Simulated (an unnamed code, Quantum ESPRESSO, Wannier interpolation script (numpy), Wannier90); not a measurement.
**Spin Hall response of CdAg**

How well does CdAg turn a charge current into a spin current?

Calculated with the unnamed code; PBE, plane waves, spinors with spin–orbit coupling; Wannier interpolation.

## (1) The starting structure

Symmetry: Cmmm, No. 65, orthorhombic system. The conventional cell has a = 3.361 Å, b = 4.799 Å, c = 4.693 Å, α = 90.00°, β = 90.00°, γ = 90.00°. Nearest to Cd lie 4 Ag at 2.89 Å and 4 Cd at 2.93 Å. Nearest to Ag lie 4 Cd at 2.89 Å and 4 Ag at 2.93 Å. Farther neighbours are not listed.

Coordinates:

```cif
data_structure
_symmetry_space_group_name_H-M 'Cmmm'
_symmetry_Int_Tables_number 65
_cell_length_a 3.3612
_cell_length_b 4.7986
_cell_length_c 4.6934
_cell_angle_alpha 90.000
_cell_angle_beta 90.000
_cell_angle_gamma 90.000
_cell_volume 75.70
loop_
_atom_site_label
_atom_site_type_symbol
_atom_site_symmetry_multiplicity
_atom_site_Wyckoff_symbol
_atom_site_fract_x
_atom_site_fract_y
_atom_site_fract_z
_atom_site_occupancy
Cd1 Cd 2 c 0.50000 0.00000 0.50000 1
Ag1 Ag 2 a 0.00000 0.00000 0.00000 1
```

The cell is taken from the Materials Project. The cell comes from a database of computed structures and need not be a phase that has been made.

## (2) SCF on spinors

A spin Hall current needs spin–orbit coupling here, so the states are spinors from the start. The run fixes the density and the energy scale for the windows of the Wannier step. A path through the zone is solved too, as a test for the model.

File input.yaml:

```yaml
crystal:
  lattice:
    - [1.6806216, -2.39927887, 0.0]
    - [1.6806216, 2.39927887, 0.0]
    - [0.0, 0.0, 4.69335226]
  atoms:
    - { symbol: Cd, position: [0.5, 0.5, 0.5] }
    - { symbol: Ag, position: [0.0, 0.0, 0.0] }
kpoints:
  mp_grid: { grid: [8, 8, 5] }
  band_path:
    path:
      - [0.0, 0.0, 0.0]
      - [-0.5, 0.5, 0.0]
      - [-0.3726643698, 0.6273356302, 0.0]
      - [0.3726643698, 0.3726643698, 0.0]
      - [0.0, 0.0, 0.0]
      - [0.0, 0.0, 0.5]
    npoints: 15
scf:
  occupations: { method: fermi_dirac, width: 0.05 }
  n_extra_bands: 15
  max_iter: 120
  lower_state_search: "off"
hamiltonian:
  xc: pbe
  pseudopotentials: { kind: paw_fr, paw: { folder: soft_1 } }
magnetization:
  noncollinear: true
  spin_orbit: true
output:
  write_bands: true
  eigenvalues: true
checkpoint:
  write: ck
```

Started as:

```bash
> dft run input.yaml --threads 4 --pin off --max-ram 9216MiB --backend cpu --events-out ev --progress --plain --runs-dir out
```

Numbers of over 12 decimals in the logs are rounded to 6 here.

The log of the run:

```text
scf.n_extra_bands = 15 over 39 filled bands (N_el = 39.0): the run solves 54 bands
Engine: dft, x86_64-unknown-linux-gnu
Pseudopotentials: kind: paw_fr
Pseudopotential: Cd, paw, valence charge 20, recommended cutoff 420 eV (normal), soft_1/Cd.paw
Pseudopotential: Ag, paw, valence charge 19, recommended cutoff 420 eV (normal), soft_1/Ag.paw
Functional definition: PBE
  parameter kappa = 0.804
  parameter beta = 0.066725
  exchange = pbe_x(kappa = kappa, mu = beta*pi^2/3)
  correlation = pbe_c(beta = beta)
non-collinear run that drives no moment, with spin-orbit: no starting moment large enough to seed its density (crystal.atoms[].spin), no starting occupations that ask for one, no magnetisation constraint and no magnetic field, so the semilocal B_xc is pinned to zero
Crystal: 2 atoms, lattice volume = 37.850 Å³
Basis set: ecut = 420 eV, 739 PW (Γ)
Bands: 54, of which v1, the nominal top of the filled ones, is band 39 counted from 1 (38 counted from 0)
Symmetry: 8 space group operations + 8 with time reversal
Magnetic group: BNS 65.482 (UNI 580), of the structure as read, at distance tolerance 3.4e-5 Å
k-points: 63 of 320
Projection manifold: j_resolved (fully-relativistic pseudo-atomic orbitals)
Non-local potential: Cd, projectors of the file, resolved by j, l = 0: 3, l = 1: 4, l = 2: 4, l = 3: 2
Non-local potential: Ag, projectors of the file, resolved by j, l = 0: 3, l = 1: 4, l = 2: 4, l = 3: 2
PAW form: soft (Blöchl's): semilocal exchange-correlation on the pseudo side does not see the compensation charge
PAW one-centre angular grid: Cd, 590 points (default); XC on 64 Gauss nodes
PAW one-centre angular grid: Ag, 590 points (default); XC on 96 Gauss nodes
Initial density: superposition of atomic densities (chi_scale 0.1, normalization cell, long waves kept (reshape's long-wave potential 0.00 eV rms))
Initial wavefunctions: pseudopotential atomic-orbital guess
Functional: x = pbe(κ = 0.804, μ = 0.219515), c = pbe(β = 0.066725)
SCF iter   1: F=—  HF=-15850.946513 eV  |F-HF|=—  |Δ(HF+E_count)|=         —  Δρ=8.06e-2  dr2=3.10e0  dr2_m=0.00e0 (ungated)  ethr=3.10e-3  |M|=0.00e0 ∫|m|=0.00e0 μB  |m|>n=0.0e0 m-floor=0.0e0 τ_xc=0.0e0  β_m=0.30  ⟨swp⟩=6.9  Hψ=8054  notcnv=0  defer=114
preconditioner: auto → Resta (q_TF=auto, 2.742 Å⁻¹)  ε∞=4.6  [insulator: Δε(μ)=0.188 eV  Ē_g=15.173 eV  σ=0.050 eV  W_gap=0.73  n_scr=18 (ndim 8)  ℏωp=28.9 eV  f_vac=0.000  D(μ)=0.34/eV (n_scr^D=0)  ε∞_Penn≈4.6]
spin=Noncollinear: Resta preconditioning applied to the charge; magnetization (m_x, m_y, m_z) channels mix plain (no charge-response kernel on spin).
SCF iter   2: F=—  HF=-15850.366429 eV  |F-HF|=—  |Δ(HF+E_count)|=   5.80e-1  Δρ=3.17e-2  dr2=5.24e-1  dr2_m=0.00e0 (ungated)  ethr=3.10e-3  |M|=0.00e0 ∫|m|=0.00e0 μB  |m|>n=0.0e0 m-floor=0.0e0 τ_xc=0.0e0  β_m=0.40  ⟨swp⟩=2.0  Hψ=2546  notcnv=0  defer=512
SCF iter   3: F=—  HF=-15850.252617 eV  |F-HF|=—  |Δ(HF+E_count)|=   1.14e-1  Δρ=1.20e-2  dr2=4.37e-2  dr2_m=0.00e0 (ungated)  ethr=1.34e-3  |M|=0.00e0 ∫|m|=0.00e0 μB  |m|>n=0.0e0 m-floor=0.0e0 τ_xc=0.0e0  β_m=0.64  ⟨swp⟩=2.0  Hψ=2252  notcnv=0  defer=512
SCF iter   4: F=—  HF=-15850.248650 eV  |F-HF|=—  |Δ(HF+E_count)|=   3.97e-3  Δρ=3.33e-3  dr2=4.16e-3  dr2_m=0.00e0 (ungated)  ethr=1.12e-4  |M|=0.00e0 ∫|m|=0.00e0 μB  |m|>n=0.0e0 m-floor=0.0e0 τ_xc=0.0e0  β_m=0.70  ⟨swp⟩=2.2  Hψ=2378  notcnv=0  defer=512
SCF iter   5: F=—  HF=-15850.248327 eV  |F-HF|=—  |Δ(HF+E_count)|=   3.23e-4  Δρ=1.09e-3  dr2=3.36e-4  dr2_m=0.00e0 (ungated)  ethr=1.07e-5  |M|=0.00e0 ∫|m|=0.00e0 μB  |m|>n=0.0e0 m-floor=0.0e0 τ_xc=0.0e0  β_m=0.78  ⟨swp⟩=2.2  Hψ=2266  notcnv=0  defer=512
SCF iter   6: F=—  HF=-15850.248358 eV  |F-HF|=—  |Δ(HF+E_count)|=   3.06e-5  Δρ=3.17e-4  dr2=3.91e-5  dr2_m=0.00e0 (ungated)  ethr=8.62e-7  |M|=0.00e0 ∫|m|=0.00e0 μB  |m|>n=0.0e0 m-floor=0.0e0 τ_xc=0.0e0  β_m=0.89  ⟨swp⟩=3.0  Hψ=3002  notcnv=0  defer=512
SCF iter   7: F=—  HF=-15850.248356 eV  |F-HF|=—  |Δ(HF+E_count)|=   1.73e-6  Δρ=8.67e-5  dr2=2.71e-6  dr2_m=0.00e0 (ungated)  ethr=1.00e-7  |M|=0.00e0 ∫|m|=0.00e0 μB  |m|>n=0.0e0 m-floor=0.0e0 τ_xc=0.0e0  β_m=0.94  ⟨swp⟩=2.0  Hψ=1752  notcnv=0  defer=512
SCF iter   8: F=-15850.248356 eV  HF=-15850.248356 eV  |F-HF|=2.07e-9  |Δ(HF+E_count)|=   2.88e-7  Δρ=7.18e-6  dr2=1.53e-8  dr2_m=0.00e0 (ungated)  ethr=2.56e-10  |M|=0.00e0 ∫|m|=0.00e0 μB  |m|>n=0.0e0 m-floor=0.0e0 τ_xc=0.0e0  ⟨swp⟩=7.9  Hψ=7158  notcnv=0
SCF 1 converged in 8 iterations: F = -15850.248356 eV  dr2 = 1.53e-8
  greatest PAW one-centre occupation: 1.001 electrons in one spin orbital (limit 2), on the Ag atom at site 1 (counted from 0), in its partial waves of l = 0
NSCF: frozen V_eff on 76 k-points
SCF converged after 8 iterations
Magnetization: |M| = 0.0000 μB,  M = (+0.0000, +0.0000, +0.0000) μB
Absolute magnetization: 0.0000 μB (∫|m|)
  site 0: m = (+0.0000, +0.0000, +0.0000) μB, |m| = 0.0000 μB  (R = 1.19 Å)
  site 1: m = (+0.0000, +0.0000, +0.0000) μB, |m| = 0.0000 μB  (R = 1.19 Å)
Free energy (F): -15850.248356 eV
Harris-Foulkes:  -15850.248356 eV  (|F-HF|=2.07e-9)
Internal energy: -15850.245984 eV  (E = F + TS)
E sigma→0 (E₀):  -15850.247170 eV
Entropy (-TS):   -0.002372 eV (-1.186 meV/atom)
Fermi energy:    16.492825 eV
--- Per-component energies (eV) ---
  E_band       = -624.211265
  E_kinetic    = 905.386550
  E_local      = -4966.841686  (includes V_loc(G=0)·N_el)
  E_nonlocal   = 150.914588
  E_hartree    = 2368.466434
  E_xc         = -315.742238
  E_vxc        = -397.662863  (∫ρ·V_xc dr)
  E_paw        = -8056.243762  (= ΣΔE_a)
  E_vpaw       = -1052.941265  (= ΣTr[D̂ρ^β])
  E_aug_tail   = 0.000700  (compensation charges beyond the density's cutoff)
  E_ewald      = -5936.186570
  E_smearing   = -0.002372  (= −TS)
  E_closure    = 0.000000  (closes the sum)
  Σ components = -15850.248356   (vs F -15850.248356, Δ=0.00e0)
--- Band table (eV; the first three rows and the last of 63) ---
  k-point 0: bands = [... 35 lower, 12.1933, 12.4666, 12.4666, 15.0131, 15.0131, 18.0532, 18.0532, 27.4481, ... 11 higher]
  k-point 1: bands = [... 35 lower, 12.1509, 12.4320, 12.4320, 13.3254, 13.3254, 20.3164, 20.3164, 27.8478, ... 11 higher]
  k-point 2: bands = [... 35 lower, 11.9721, 12.1542, 12.1542, 12.3962, 12.3962, 24.0116, 24.0116, 28.0446, ... 11 higher]
  k-point 62: bands = [... 35 lower, 13.0341, 16.7267, 16.7267, 17.4300, 17.4300, 18.7421, 18.7421, 19.4199, ... 11 higher]
```

Run time: 6.3 s. Hardware: 4 threads of Intel Xeon Platinum 8375C at 2.90GHz (Ice Lake), shared host; peak memory 0.67 GiB; 23 s of CPU time.

Read from the output:

* Fermi energy: 16.49 eV

The run, held to time reversal, converged; its Fermi energy lies at 16.49 eV on this program's zero.

## (3) The Wannier set

Hall sums need up to millions of k-points, far too many to solve directly. Wannier functions carry the Hamiltonian from a coarse mesh to any point. States in the frozen window are kept exactly on the mesh, and the wide outer window gives the s and p orbitals states to project on.

Trial orbitals: Cd 5s, Cd 5p, Cd 4d, Ag 5s, Ag 5p and Ag 4d (36 spinor functions). The windows are counted from the Fermi energy of the run before: outer to 35.0 eV above it, frozen to 3.0 eV.

input.yaml, the sections that differ from step 2:

```yaml
kpoints:
  mp_grid: { grid: [8, 8, 5] }
checkpoint:
  read: ck
output:
  wannier:
    kmesh: [5, 5, 3]
    projections:
      - { species: Cd, l: s, shell: 5 }
      - { species: Cd, l: p, shell: 5 }
      - { species: Cd, l: d, shell: 4 }
      - { species: Ag, l: s, shell: 5 }
      - { species: Ag, l: p, shell: 5 }
      - { species: Ag, l: d, shell: 4 }
    seedname: w
    disentanglement: { window: [6.21, 51.53], frozen_window: [6.21, 19.49] }
# crystal, scf, hamiltonian, magnetization: as in step 2
```

The log of the run:

```text
Cd: the file doesn't list 5p, so it is added from the neutral free atom; the dataset's partial waves leave at most 4.7e-3 of an orbital's norm unspanned inside its sphere
Ag: the file doesn't list 5p, so it is added from the neutral free atom; the dataset's partial waves leave at most 1.5e-3 of an orbital's norm unspanned inside its sphere
[...]
Crystal: 2 atoms, lattice volume = 37.850 Å³
Basis set: ecut = 420 eV, 739 PW (Γ)
Bands: 54, of which v1, the nominal top of the filled ones, is band 39 counted from 1 (38 counted from 0)
[... 1 set-up line left out ...]
[...]
k-points: 63 of 320
Projection manifold: j_resolved (fully-relativistic pseudo-atomic orbitals)
[...]
Stability of the state it starts from, as read at its close in the noncollinear treatment: not read negative (Ritz values of 1 − χ₀K, real part plus size of imaginary part, from 0.95 to 1.2, by its mixing steps under the symmetry group of the SCF that read it)
[...]
iter 1 solved again at ethr=4.18e-6 eV; its pass at ethr=3.10e-3 eV (dr2=1.63e-3 eV) is discarded
SCF iter   1: F=—  HF=-15850.248353 eV  |F-HF|=—  |Δ(HF+E_count)|=         —  Δρ=7.14e-6  dr2=1.52e-8  dr2_m=0.00e0 (ungated)  ethr=4.18e-6  |M|=0.00e0 ∫|m|=0.00e0 μB  |m|>n=0.0e0 m-floor=0.0e0 τ_xc=0.0e0  β_m=0.30  ⟨swp⟩=2.7  Hψ=11096  notcnv=0
eigensolver tolerance schedule: the retry pair's looser diagonalisation over-reported the residual by 107267.97 of it (diagonalisation noise at an unbounded share of the residual, at the tolerance the schedule requests for it); recorded, not acted on — ethr = c·dr2/N_el stays at c = 1.0e-1
[...]
SCF iter   2: F=—  HF=-15850.248356 eV  |F-HF|=—  |Δ(HF+E_count)|=   2.14e-6  Δρ=4.83e-6  dr2=6.09e-9  dr2_m=0.00e0 (ungated)  ethr=3.90e-11  |M|=0.00e0 ∫|m|=0.00e0 μB  |m|>n=0.0e0 m-floor=0.0e0 τ_xc=0.0e0  β_m=0.52  ⟨swp⟩=5.8  Hψ=6156  notcnv=0
SCF iter   3: F=-15850.248356 eV  HF=-15850.248356 eV  |F-HF|=6.68e-10  |Δ(HF+E_count)|=   2.83e-9  Δρ=2.00e-6  dr2=9.88e-10  dr2_m=0.00e0 (ungated)  ethr=1.56e-11  |M|=0.00e0 ∫|m|=0.00e0 μB  |m|>n=0.0e0 m-floor=0.0e0 τ_xc=0.0e0  ⟨swp⟩=1.0  Hψ=4089  notcnv=0
SCF 1 converged in 3 iterations: F = -15850.248356 eV  dr2 = 9.88e-10
[...]
NSCF: frozen V_eff on 21 k-points
the Wannier pass solved 21 of the 75 points of its mesh, and has the states at the others by symmetry: states obtained by the crystal's operations at points that were solved too leave a residual of 4.85e-13 eV (read by the count's bands and the next), within 1.11e-5 eV
[...]
SCF converged after 3 iterations
Magnetization: |M| = 0.0000 μB,  M = (+0.0000, +0.0000, +0.0000) μB
Absolute magnetization: 0.0000 μB (∫|m|)
  site 0: m = (+0.0000, +0.0000, +0.0000) μB, |m| = 0.0000 μB  (R = 1.19 Å)
  site 1: m = (+0.0000, +0.0000, +0.0000) μB, |m| = 0.0000 μB  (R = 1.19 Å)
Free energy (F): -15850.248356 eV
[...]
Internal energy: -15850.245984 eV  (E = F + TS)
E sigma→0 (E₀):  -15850.247170 eV
Entropy (-TS):   -0.002372 eV (-1.186 meV/atom)
Fermi energy:    16.492821 eV
[...]
--- Band table (eV; the first three rows and the last of 63) ---
  k-point 0: bands = [... 35 lower, 12.1932, 12.4665, 12.4665, 15.0131, 15.0131, 18.0532, 18.0532, 27.4481, ... 11 higher]
  k-point 1: bands = [... 35 lower, 12.1508, 12.4319, 12.4319, 13.3254, 13.3254, 20.3164, 20.3164, 27.8478, ... 11 higher]
  k-point 2: bands = [... 35 lower, 11.9721, 12.1541, 12.1541, 12.3961, 12.3961, 24.0116, 24.0116, 28.0446, ... 11 higher]
  k-point 62: bands = [... 35 lower, 13.0340, 16.7267, 16.7267, 17.4301, 17.4301, 18.7421, 18.7421, 19.4199, ... 11 higher]
```

The job ended after 16 s (4 threads; peak memory 0.87 GiB).

The run wrote the overlaps, projections and energies for the next step.

## (4) Interpolation on dense meshes

Now the model is summed over the zone. Several meshes show the convergence; the finer ones use the symmetry of the state to skip equivalent points.

A script picks the subspace from the projections, lowers the spread by a short descent, and takes spin and orbital operators from the orthonormalised projections. Pairs of states closer than 0.02 eV are damped in the spin and orbital sums (the key broadening serves the optics alone). Meshes are rounded to multiples of the Wannier mesh, and the results are averaged over the point group, which imposes its zeros and equalities. The tops of the windows are set anew from the energies on the Wannier mesh. 

File berry.in:

```
seed = w
model = projections
fermi_energy = 16.49282
temperature = 300
threads = 4
electrons = 23
meshes = 25 25 15  50 50 30  75 75 45
reduce_mesh = true
outer_window = 6.21 50.05
frozen_window = 6.21 19.49
subspace_iterations = 15
spread_steps = 150
start = atomic
broadening = 0.05
bands_file = bands.tsv
path = 0 0 0  -0.5 0.5 0  -0.37266437 0.62733563 0  0.37266437 0.37266437 0  0 0 0  0 0 0.5
check_window = 1.5
```

Started as:

```bash
> python berry.py berry.in
```

The log of the run:

```text
Wannier interpolation of Berry-phase quantities

 bands 90, functions 36, k-points 75 (5 5 3), neighbours 8
 states in the outer window: 64 to 72; frozen: 22 to 26
 subspace: Omega_I = 25.7326 A^2 after 15 iterations; least singular value of the projections 1.08e-01; spread descent 28 steps; share on the trial orbitals 0.9915
 total spread 41.7021 A^2
   n      centre (A)                     spread (A^2)
   1    1.6806    0.0000    2.3467     1.7243
   2    1.6806    0.0000    2.3467     1.7243
   3    1.6806    0.0000    2.3467     1.8412
   4    1.6806    0.0000    2.3467     1.8412
   5    1.6806    0.0000    2.3467     1.8923
   6    1.6806    0.0000    2.3467     1.8923
[...]
sums are averaged over 16 operations of the point group (8 with time reversal)
 Fermi level of the model for 23 electrons at 300 K: 16.1881 eV (-305 meV from the typed one)

 bands on the path within 1.5 eV of the Fermi level: miss against the run's own, r.m.s. 68.5 meV, largest 172 meV (294 levels)
 model ready after 12 s

 anomalous Hall conductivity at the Fermi level (S/cm)
   mesh            T = 0: yz          zx          xy    |  T: yz          zx          xy       seconds   points summed
   25   25   15          0.0         0.0         0.0  |         0.0         0.0         0.0       6.3      9375
   50   50   30          0.0         0.0         0.0  |         0.0         0.0         0.0       9.7     13950
   75   75   45          0.0         0.0         0.0  |         0.0         0.0         0.0      25.2     38400
 mesh 25 25 15: spin Hall z:xy x:yz y:zx      33.1      41.0      47.5; orbital    -382.6    -398.9    -111.5; Nernst   0.000   0.000   0.000
 mesh 50 50 30: spin Hall z:xy x:yz y:zx      38.9      41.2      48.0; orbital    -370.4    -396.9     -83.3; Nernst   0.000   0.000   0.000
 mesh 75 75 45: spin Hall z:xy x:yz y:zx      36.6      48.4      60.4; orbital    -362.8    -396.8     -60.9; Nernst   0.000   0.000   0.000
 largest part removed by the averaging on the shifted mesh 25 25 15 (noise of model and mesh): ahc 0, shc 4, ohc 247

 at the Fermi level, T = 300 K: states below 23.001, density of states 0.522 /eV a cell
[...]
plasma energies xx yy zz (eV):    8.588    9.047    8.564
[...]
spin Hall conductivity ((hbar/e) S/cm); rows current, columns field
   x         0.0        0.0        0.0
             0.0        0.0       48.4
             0.0      -51.7        0.0
   y         0.0        0.0      -58.5
             0.0        0.0        0.0
            60.4        0.0        0.0
   z         0.0       36.6        0.0
           -36.7        0.0        0.0
             0.0        0.0        0.0
 orbital (atom-centred) Hall conductivity ((hbar/e) S/cm); rows current, columns field
   x         0.0        0.0        0.0
             0.0        0.0     -396.8
             0.0      252.0        0.0
   y         0.0        0.0      414.7
             0.0        0.0        0.0
           -60.9        0.0        0.0
   z         0.0     -362.8        0.0
           439.2        0.0        0.0
             0.0        0.0        0.0
[...]
done after 53 s
```

Wall time 54 s (4 threads); peak memory 0.42 GiB; 3.2 min of CPU time.

The model misses the run's bands near the Fermi energy by more than 50 meV r.m.s. or 400 meV, so its sums are not taken as properties.

Numbers from this step:

* least singular value of the projections: 0.1082
* miss along the path near the Fermi energy, r.m.s.: 0.06854 eV
* miss along the path near the Fermi energy, largest: 0.1725 eV

## (5) Summary of results

```yaml
hall_conductivities: none obtained
```

In words: No Hall value is taken from this chain: the model missed its limits, as told above.

[Logs and program files are shortened in this print: banners, set-up blocks, solver, clock and traceback lines can be left out without a mark of their own.]

[Logs are printed without paths, hosts, clocks, repeated set-up lines and the standing remarks that a program may print on its own settings, such as how far it seeks lower states.]

[Hosts, paths, dates, database ids (printed as entryN), source tags and the programs' standing remarks are cut or masked in the printed files.]

[Where a cell is said to come from a database of computed structures, the database is the Materials Project.]

[Lattice constants of own cells that a recipe calls measured were typed without a cited source.]

[This study's Quantum ESPRESSO runs used version 7.5.]
